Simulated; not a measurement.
# Magnetic state of Cs2CrCl4 from several starts

Aim: find out whether Cs2CrCl4 carries moments, and which collinear order costs least.

Main program and level: unnamed code; PBEsol with U = 3.5 eV on Cr d; plane-wave spin-polarised DFT, collinear, default PAW files, self-consistent single point.

This is a report of a sequence of runs, with most program output left out.

### Step 1. Starting point

Symmetry: I4/mmm, No. 139, tetragonal system. Conventional cell: a = 5.108 Å, b = 5.108 Å, c = 16.820 Å, α = 90.00°, β = 90.00°, γ = 90.00°. Cs has 9 Cl at 3.50 to 3.61 Å nearest. Nearest to Cr lie 6 Cl at 2.45 to 2.55 Å. Nearest to Cl lie 2 Cr at 2.55 Å and 4 Cs at 3.50 Å. Nearest to Cl lie 1 Cr at 2.45 Å and 5 Cs at 3.56 to 3.61 Å. Farther neighbours and most contacts between anions are not listed.

### Step 2. Start 1: ferro +

The density is converged from the given moments; the state reached depends on that start.

All moments start parallel, the simplest order.

File input.yaml:

```yaml
crystal:
  lattice:
    - [-2.5538807665, 2.5538807665, 8.4102168782]
    - [2.5538807665, -2.5538807665, 8.4102168782]
    - [2.5538807665, 2.5538807665, -8.4102168782]
  atoms:
    - { symbol: Cs, position: [0.3574136, 0.3574136, 0.0] }
    - { symbol: Cs, position: [0.6425864, 0.6425864, 0.0] }
    - { symbol: Cr, position: [0.0, 0.0, 0.0], spin: 3.0 }
    - { symbol: Cl, position: [0.0, 0.5, 0.5] }
    - { symbol: Cl, position: [0.5, 0.0, 0.5] }
    - { symbol: Cl, position: [0.85425954, 0.85425954, 0.0] }
    - { symbol: Cl, position: [0.14574046, 0.14574046, 0.0] }
magnetization:
  spin_polarized: true
kpoints:
  mp_grid: { grid: [6, 6, 6] }
hamiltonian:
  xc: pbesol
  hubbard:
    sites: [{ species: Cr, l: d, u_eff: 3.5 }]
    projectors: ortho-atomic
scf:
  occupations: { method: fermi_dirac, width: 0.02 }
checkpoint:
  write: ground.run
  compress: false
  write_wavefunctions: false
  write_every: 100000
```

The run is started by

```sh
$ dft run input.yaml --threads 4 --pin off --max-ram 8192MiB --backend cpu --events-out ev --progress --plain --runs-dir out
```

Wall time 75 s (4 threads of Arm Neoverse V2, shared host); peak memory 1.9 GiB; 4.9 min of CPU time.

Site moment by atom:

```
atom  site moment (μB)
 Cs1              0.00
 Cs2              0.00
 Cr3              3.50
 Cl4              0.00
 Cl5              0.00
 Cl6             -0.03
 Cl7             -0.03
```

The run ends ferromagnetic, with moments up to 3.50 μB.

### Step 3. Order 2, typed as antiferro q=(0,0,1/2) +−

Wavevectors q are in fractions of the reciprocal vectors of the first cell as typed.

Now an order with opposed moments, at the same cutoff and smearing.

The shells start from the occupation matrices of the lowest run so far, in the hope that the orders share one orbital state.

This order needs a doubled cell of 14 atoms.

File input.yaml:

```yaml
crystal:
  lattice:
    - [-2.5538807665, 2.5538807665, 8.4102168782]
    - [2.5538807665, -2.5538807665, 8.4102168782]
    - [5.107761533, 5.107761533, -16.8204337564]
  atoms:
    - { symbol: Cs, position: [0.3574136, 0.3574136, 0.0] }
    - { symbol: Cs, position: [0.3574136, 0.3574136, 0.5] }
    - { symbol: Cs, position: [0.6425864, 0.6425864, 0.0] }
    - { symbol: Cs, position: [0.6425864, 0.6425864, 0.5] }
    - { symbol: Cr, position: [0.0, 0.0, 0.0], spin: 3.0 }
    - { symbol: Cr, position: [0.0, 0.0, 0.5], spin: -3.0 }
    - { symbol: Cl, position: [0.0, 0.5, 0.25] }
    - { symbol: Cl, position: [0.0, 0.5, 0.75] }
    - { symbol: Cl, position: [0.5, 0.0, 0.25] }
    - { symbol: Cl, position: [0.5, 0.0, 0.75] }
    - { symbol: Cl, position: [0.85425954, 0.85425954, 0.0] }
    - { symbol: Cl, position: [0.85425954, 0.85425954, 0.5] }
    - { symbol: Cl, position: [0.14574046, 0.14574046, 0.0] }
    - { symbol: Cl, position: [0.14574046, 0.14574046, 0.5] }
magnetization:
  spin_polarized: true
kpoints:
  mp_grid: { grid: [6, 6, 3] }
hamiltonian:
  xc: pbesol
  hubbard:
    occupation_matrices:
      a2_more:
        matrix:
          - [0.3124, 0.0, 0.0, 0.0, 0.0]
          - [0.0, 0.9924, 0.0, 0.0, 0.0]
          - [0.0, 0.0, 0.9924, 0.0, 0.0]
          - [0.0, 0.0, 0.0, 0.9535, 0.0]
          - [0.0, 0.0, 0.0, 0.0, 0.9939]
      a2_less:
        matrix:
          - [0.1335, 0.0, 0.0, 0.0, 0.0]
          - [0.0, 0.0398, 0.0, 0.0, 0.0]
          - [0.0, 0.0, 0.0398, 0.0, 0.0]
          - [0.0, 0.0, 0.0, 0.0894, 0.0]
          - [0.0, 0.0, 0.0, 0.0, 0.0324]
    sites:
      - { site: 4, l: d, u_eff: 3.5, starting_ns: [{ spin: up, occupation_matrix: a2_more }, { spin: down, occupation_matrix: a2_less }] }
      - { site: 5, l: d, u_eff: 3.5, starting_ns: [{ spin: up, occupation_matrix: a2_less }, { spin: down, occupation_matrix: a2_more }] }
    projectors: ortho-atomic
scf:
  occupations: { method: fermi_dirac, width: 0.02 }
  lower_state_search: "off"
checkpoint:
  write: ground.run
  compress: false
  write_wavefunctions: false
  write_every: 100000
```

Wall time 24 s (4 threads); peak memory 2.1 GiB; 96 s of CPU time.

Site moment by atom:

```
atom  site moment (μB)
 Cs1              0.00
 Cs2              0.00
 Cs3              0.00
 Cs4              0.00
 Cr5              3.46
 Cr6             -3.46
 Cl7              0.00
 Cl8              0.00
 Cl9              0.00
Cl10              0.00
Cl11             -0.02
Cl12              0.02
Cl13             -0.02
Cl14              0.02
```

The run ends antiferromagnetic, with moments up to 3.46 μB, 4.53 meV an atom above the first run in free energy.

### Step 4. Run 3 (antiferro q=(0,1/2,0) +−)

A self-consistent run from these starting moments shows which magnetic state they lead to.

The shells start from the occupation matrices of the lowest run so far, in the hope that the orders share one orbital state.

This order needs a doubled cell of 14 atoms.

This run holds the same structure in another cell (b 9.153 → 18.306 Å, c 18.306 → 9.153 Å).

input.yaml, the sections that differ from step 3:

```yaml
crystal:
  lattice:
    - [-2.5538807665, 2.5538807665, 8.4102168782]
    - [5.107761533, -5.107761533, 16.8204337564]
    - [2.5538807665, 2.5538807665, -8.4102168782]
  atoms:
    - { symbol: Cs, position: [0.3574136, 0.1787068, 0.0] }
    - { symbol: Cs, position: [0.3574136, 0.6787068, 0.0] }
    - { symbol: Cs, position: [0.6425864, 0.3212932, 0.0] }
    - { symbol: Cs, position: [0.6425864, 0.8212932, 0.0] }
    - { symbol: Cr, position: [0.0, 0.0, 0.0], spin: 3.0 }
    - { symbol: Cr, position: [0.0, 0.5, 0.0], spin: -3.0 }
    - { symbol: Cl, position: [0.0, 0.25, 0.5] }
    - { symbol: Cl, position: [0.0, 0.75, 0.5] }
    - { symbol: Cl, position: [0.5, 0.0, 0.5] }
    - { symbol: Cl, position: [0.5, 0.5, 0.5] }
    - { symbol: Cl, position: [0.85425954, 0.42712977, 0.0] }
    - { symbol: Cl, position: [0.85425954, 0.92712977, 0.0] }
    - { symbol: Cl, position: [0.14574046, 0.07287023, 0.0] }
    - { symbol: Cl, position: [0.14574046, 0.57287023, 0.0] }
kpoints:
  mp_grid: { grid: [6, 3, 6] }
# magnetization, hamiltonian, scf, checkpoint: as in step 3
```

Run time: 36 s. Hardware: 4 threads; peak memory 2.4 GiB.

Site moment by atom:

```
atom  site moment (μB)
 Cs1              0.00
 Cs2              0.00
 Cs3              0.00
 Cs4              0.00
 Cr5              3.48
 Cr6             -3.48
 Cl7              0.00
 Cl8              0.00
 Cl9              0.00
Cl10              0.00
Cl11              0.02
Cl12             -0.02
Cl13             -0.02
Cl14              0.02
```

The run ends antiferromagnetic, with moments up to 3.48 μB, 2.05 meV an atom above the first run in free energy.

### Step 5. Ranking

Lowest of the starts tried; no proof of the ground state. Ranking, by row:

```
             typed order        final state  order kept  energy over the lowest (meV an atom)  energy (meV a magnetic atom)  largest moment (μB)  net moment (μB a cell)  atoms
                 ferro +      ferromagnetic         yes                                     0                             0                3.503                       4      7
antiferro q=(0,1/2,0) +-  antiferromagnetic         yes                                 2.055                         14.38                3.476                       0     14
antiferro q=(0,0,1/2) +-  antiferromagnetic         yes                                 4.532                         31.73                3.456                       0     14
```

### Step 6. Do the couplings give these energies?

Couplings from a run on the lowest state (constrained moments), the nearest shells, then any above a tenth of the largest J:

```
 pair  distance (Å)  mean J (meV)  range within the shell (meV)
Cr–Cr          5.11          6.83                             0
Cr–Cr          7.22         0.149                             0
Cr–Cr          9.15        0.0106                             0
Cr–Cr         10.22        -0.138                             0
```

With E = −Σ J e·e over ordered pairs, summed pair by pair out to 11.42 Å, the orders cost (meV a magnetic atom):

```
             typed order  self-consistent  from the couplings
                 ferro +              0.0                 0.0
antiferro q=(0,1/2,0) +-             14.4                28.8
antiferro q=(0,0,1/2) +-             31.7                55.2
```

### Step 7. What came out

```
lowest state found                : ferromagnetic (typed ferro +)
largest site moment in that state : 3.50 μB
net moment a cell in that state   : 4 μB
next state                        : antiferromagnetic, 14.4 meV a magnetic atom higher
```

Of the runs that finished, the ferromagnetic state from the start «ferro +» lies lowest, with moments up to 3.50 μB, 14 meV a magnetic atom below the next, an antiferromagnetic state. The moments on Cr change by no more than 2 % between the orders, so they keep their size. The couplings rank the orders as the self-consistent runs do; the largest miss is 23.5 meV, on an order at 31.7 meV.

What this leaves open: Only 3 distinct collinear end states were compared; further patterns, canted and longer-period orders are not in the ranking. The cell is a computed entry of a database, at its computed volume; whether it is the phase that this substance takes at low temperature was not checked, so the results belong to this structure alone.

[Logs and program files are shortened in this print: banners, set-up blocks, solver, clock and traceback lines can be left out without a mark of their own.]

[Logs are printed without paths, hosts, clocks, repeated set-up lines and the standing remarks that a program may print on its own settings, such as how far it seeks lower states.]

[Hosts, paths, dates, database ids (printed as entryN), source tags and the programs' standing remarks are cut or masked in the printed files.]

[Where a cell is said to come from a database of computed structures, the database is the Materials Project.]
